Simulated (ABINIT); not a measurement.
# A GW chain in ABINIT: Mg2Si (Fm-3m), part 3 of 3

Wanted: ground state, empty states, screening and self-energy for Mg2Si (Fm-3m).

ABINIT 10.8.3; LDA and many-body steps on it, plane waves. Known limits of the many-body steps: not at the basis limit; mesh may overstate the screening; coarse k mesh.

So far. Step 4 (Empty states on the mesh, 4×4×4 mesh, 211 bands): On this mesh the gap is 0.158 eV. Step 5 (Screening, 4×4×4 mesh, 203 bands, screening to 225.9 eV): Local fields lower ε∞ by 12 %.

## (6) Self-energy, 4×4×4 mesh, 203 bands, screening to 225.9 eV

The self-energy is evaluated for the states that the input lists, and the levels follow from it, in one-shot runs by the linearised quasiparticle equation.

This step: G0W0 on LDA, plane waves, norm-conserving pseudopotentials.

Contents of run.abi:

```
acell 3*1.0 Angstrom
rprim 
  -0.000000000000 3.175000000000 3.175000000000
  3.175000000000 -0.000000000000 3.175000000000
  3.175000000000 3.175000000000 -0.000000000000
ntypat 2
znucl 12 14
natom 3
typat 1 1 2
xred 
  0.250000000000 0.250000000000 0.250000000000
  0.750000000000 0.750000000000 0.750000000000
  0.000000000000 0.000000000000 0.000000000000
pp_dirpath "pseudos"
pseudos "Mg.upf, Si.upf"
ecut 38
ngkpt 4 4 4
nshiftk 1
shiftk 0 0 0
kptopt 1
chksymbreak 0
istwfk *1
occopt 1
irdwfk 1
optdriver 4
nband 203
gwcalctyp 0
ecutsigx 38
symsigma 1
nkptgw 3
kptgw 
  0.0000000000 0.0000000000 0.0000000000
  0.5000000000 0.5000000000 0.0000000000
  0.5000000000 0.0000000000 0.0000000000
bdgw 
  10 16
  11 14
  11 15
ecuteps 8.3
irdscr 1
ppmodel 1
indata_prefix "in"
outdata_prefix "out"
tmpdata_prefix "tmp"
```

Launch:

```bash
$ OMP_NUM_THREADS=1 mpirun -n 4 abinit run.abi > log
```

Numbers of over 12 decimals in the logs are rounded to 6 here.

The program printed:

```text
.Version 10.8.3 of ABINIT. v10.8.2 released Aug 2026.

 Symmetries : space group Fm -3 m (#225); Bravais cF (face-center cubic)
[... echo of the input left out ...]
== DATASET  1 ==================================================================
-   mpi_nproc: 4, omp_nthreads: 1 (-1 if OMP is not activated)

--- !DatasetInfo
iteration_state: {dtset: 1, }
dimensions: {natom: 3, nkpt: 8, mband: 203, nsppol: 1, nspinor: 1, nspden: 1, mpw: 4909, }
cutoff_energies: {ecut:  38.0, pawecutdg:  -1.0, }
electrons: {nelect:   2.40000000E+01, charge:   0.00000000E+00, occopt:   1.00000000E+00, tsmear:   1.00000000E-02, }

 SIGMA: Calculation of the GW corrections

 Based on a program developped by R.W. Godby, V. Olevano, G. Onida, and L. Reining.
 Incorporated in ABINIT by V. Olevano, G.-M. Rignanese, and M. Torrent.
.Using double precision arithmetic ; gwpc =  8

[... cell and pseudopotentials left out ...]
--------------------------------------------------------------------------------

 ==== K-mesh for the wavefunctions ====
 Number of points in the irreducible wedge :     8
[... list of points left out ...]
 Together with 48 symmetry operations and time-reversal symmetry
 yields    64 points in the full Brillouin Zone.

 ==== Q-mesh for screening function ====
 Number of points in the irreducible wedge :     8
[... list of points left out ...]
 Together with 48 symmetry operations and time-reversal symmetry
 yields    64 points in the full Brillouin Zone.

 vcoul_init : cutoff-mode = AUXILIARY_FUNCTION
 q-points for optical limit:   1
     1)      0.000010    0.000020    0.000030
 setmesh: FFT mesh size selected  =    48x   48x   48
          total number of points  =       110592

 Number of electrons calculated from density =   24.0000; Expected =   24.0000
 average of density, n =  0.055559
 r_s =    1.6257
 omega_plasma =   22.7370 [eV]

 === KS Band Gaps ===
  >>>> For spin  1
   Minimum direct gap =   1.7134 [eV], located at k-point      :   0.0000  0.0000  0.0000
   Fundamental gap    =   0.1581 [eV], Top of valence bands at :   0.0000  0.0000  0.0000
                                       Bottom of conduction at :   0.5000  0.5000  0.0000
 SIGMA fundamental parameters:
 PLASMON POLE MODEL  1
 number of plane-waves for SigmaX                 4909
 number of plane-waves for SigmaC and W            531
 number of plane-waves for wavefunctions          4909
 number of bands                                   203
 number of independent spin polarizations            1
 number of spinorial components                      1
 number of k-points in IBZ                           8
 number of q-points in IBZ                           8
 number of symmetry operations                      48
 number of k-points in BZ                           64
 number of q-points in BZ                           64
 number of frequencies for dSigma/dE                 9
 frequency step for dSigma/dE [eV]                0.25
 number of omega for Sigma on real axis              0
 max omega for Sigma on real axis  [eV]           0.00
 zcut for avoiding poles [eV]                     0.10

 EPSILON^-1 parameters (SCR file):
 dimension of the eps^-1 matrix on file            531
 dimension of the eps^-1 matrix used               531
 number of plane-waves for wavefunctions          4909
 number of bands                                   203
 number of q-points in IBZ                           8
 number of frequencies                               2
 number of real frequencies                          1
 number of imag frequencies                          1

 matrix elements of self-energy operator (all in [eV])

 Perturbative Calculation

--- !SelfEnergy_ee
iteration_state: {dtset: 1, }
kpoint     : [   0.000,    0.000,    0.000, ]
spin       : 1
KS_gap     :    1.713
QP_gap     :    2.265
Delta_QP_KS:    0.552
data: !SigmaeeData |
     Band     E0 <VxcDFT>   SigX SigC(E0)      Z dSigC/dE  Sig(E)    E-E0       E
       10   4.116 -10.093 -11.346   0.479   0.753  -0.328 -10.676  -0.583   3.533
       11   4.116 -10.093 -11.346   0.479   0.753  -0.328 -10.676  -0.583   3.533
       12   4.116 -10.093 -11.346   0.479   0.753  -0.328 -10.676  -0.583   3.533
       13   5.829  -9.450  -5.237  -4.253   0.763  -0.311  -9.481  -0.031   5.798
       14   6.620  -9.732  -5.448  -3.994   0.763  -0.311  -9.510   0.221   6.841
       15   6.620  -9.732  -5.448  -3.994   0.763  -0.311  -9.510   0.221   6.841
       16   6.620  -9.732  -5.448  -3.994   0.763  -0.311  -9.510   0.221   6.841

--- !SelfEnergy_ee
iteration_state: {dtset: 1, }
kpoint     : [   0.500,    0.500,    0.000, ]
spin       : 1
KS_gap     :    2.115
QP_gap     :    2.602
Delta_QP_KS:    0.488
data: !SigmaeeData |
     Band     E0 <VxcDFT>   SigX SigC(E0)      Z dSigC/dE  Sig(E)    E-E0       E
       11   2.159  -9.863 -11.899   1.328   0.743  -0.346 -10.389  -0.526   1.633
       12   2.159  -9.863 -11.899   1.328   0.743  -0.346 -10.389  -0.526   1.633
       13   4.274  -7.917  -4.400  -3.566   0.776  -0.288  -7.955  -0.038   4.235
       14   4.414  -9.787  -6.018  -3.499   0.768  -0.301  -9.580   0.207   4.622

--- !SelfEnergy_ee
iteration_state: {dtset: 1, }
kpoint     : [   0.500,    0.000,    0.000, ]
spin       : 1
KS_gap     :    1.833
QP_gap     :    2.519
Delta_QP_KS:    0.686
data: !SigmaeeData |
     Band     E0 <VxcDFT>   SigX SigC(E0)      Z dSigC/dE  Sig(E)    E-E0       E
       11   3.406 -10.136 -11.649   0.788   0.750  -0.334 -10.679  -0.544   2.862
       12   3.406 -10.136 -11.649   0.788   0.750  -0.334 -10.679  -0.544   2.862
       13   5.239  -9.984  -5.926  -3.872   0.764  -0.308  -9.842   0.142   5.381
       14   6.629  -9.011  -4.728  -4.094   0.765  -0.306  -8.867   0.145   6.773
       15   6.629  -9.011  -4.728  -4.094   0.765  -0.306  -8.867   0.145   6.773

== END DATASET(S) ==============================================================
================================================================================

 -outvars: echo values of variables after computation  --------
           etotal      0.0000000000E+00
            nband         203
             nkpt           8
          spgroup         225
 [... the other variables as echoed above ...]

 Calculation completed.
```

Elapsed: 1.7 min, on 4 MPI ranks of Arm Neoverse V2, shared host; peak memory 2.3 GiB; 6.7 min of CPU time.

This step gave:

| Property | Result |
| --- | --- |
| G0W0 gap on the points computed | 0.7020 eV |
| starting gap on the mesh | 0.1581 eV |
| k of the valence top | 0, 0, 0 |
| k of the conduction bottom | 0.5, 0.5, 0 |
| Z at the valence top | 0.753 |
| Z at the conduction bottom | 0.776 |
| least direct G0W0 gap on the computed points | 2.265 eV |

The gap on the mesh goes from 0.16 eV to 0.70 eV, a correction of +0.54 eV.

Limits: finite bands, cutoff and mesh; coarse k mesh. v1 is the top filled band, c1 the lowest empty one. Levels before and after the correction, in eV, zero at the valence-band top of each column:

```tsv
	conduction bottom	valence top
Kohn-Sham	0.16	0.00
G0W0	0.70	0.00
```

```tsv
	level	energy (eV)
Kohn-Sham	Γ v3-v1	0.000
Kohn-Sham	Γ c1	1.713
Kohn-Sham	Γ c2-c4	2.504
Kohn-Sham	(0.5 0.5 0) v2-v1	-1.956
Kohn-Sham	(0.5 0.5 0) c1	0.158
Kohn-Sham	(0.5 0.5 0) c2	0.299
G0W0	Γ v3-v1	0.000
G0W0	Γ c1	2.265
G0W0	Γ c2-c4	3.308
G0W0	(0.5 0.5 0) v2-v1	-1.900
G0W0	(0.5 0.5 0) c1	0.702
G0W0	(0.5 0.5 0) c2	1.089
```

## (7) Where the time went

Times are wall times on 4 MPI ranks of Arm Neoverse V2, shared host, good to a factor of about two.

```tsv
step	time	share	memory (GiB)
ground state	9.1 s	2 %	0.35
bands along the symmetry lines	14 s	3 %	0.35
empty states on the mesh	2.2 min	33 %	5.3
screening	2.3 min	35 %	2
self-energy	1.7 min	26 %	2.3
```

## (8) Summary of results

| Quantity | Value |
| --- | --- |
| LDA gap | 0.16 eV, indirect |
| G0W0 gap on the mesh | 0.70 eV |
| GW settings | 4×4×4 mesh, 203 bands, screening to 225.9 eV, Godby-Needs plasmon pole |
| known limits | not at the basis limit; mesh may overstate the screening; coarse k mesh |

In words: G0W0 moves the gap on the mesh from 0.16 eV to 0.70 eV (+0.54 eV), with Z of 0.75 and 0.78 at the edges. Local fields lower the RPA ε∞ on this mesh from 35.11 to 30.88. Only 3 of the mesh's irreducible points were corrected, so a valley elsewhere could overtake. Bands and cutoff are finite, so the gap is not at the basis limit. The miss can reach some tenths of an eV and take either sign; the mesh is an error of its own. In the G0W0 run levels were corrected at 3 k points alone, so a gap called «on the mesh» is the least over those, and an edge elsewhere would be missed. The 4×4×4 mesh is coarse for this cell, which bears on the long-range parts of exchange and screening. The RPA ε∞ on this mesh reaches over 25; with a narrow direct gap a coarse mesh can overstate it, and the correction is then too small.

[Paths, hosts, dates, memory and timing lines, banners, echoed tables and standing remarks are left out of the program output.]

[Logs are printed without paths, hosts, clocks, repeated set-up lines and the standing remarks that a program may print on its own settings, such as how far it seeks lower states.]

[Runs of the session that timed out or met a known fault of the program may be left out.]

[Hosts, paths, dates, database ids (printed as entryN), source tags and the programs' standing remarks are cut or masked in the printed files.]

[G0W0 gaps are taken among the corrected bands and points alone; a level outside them can change the order at an edge.]

[Where the unnamed code stands beside ABINIT at settings called matched, ABINIT's density can come from a denser mesh and the files from another edition; pairs whose starting gaps differed by over 0.03 eV were left out, so agreement reads better than it is.]
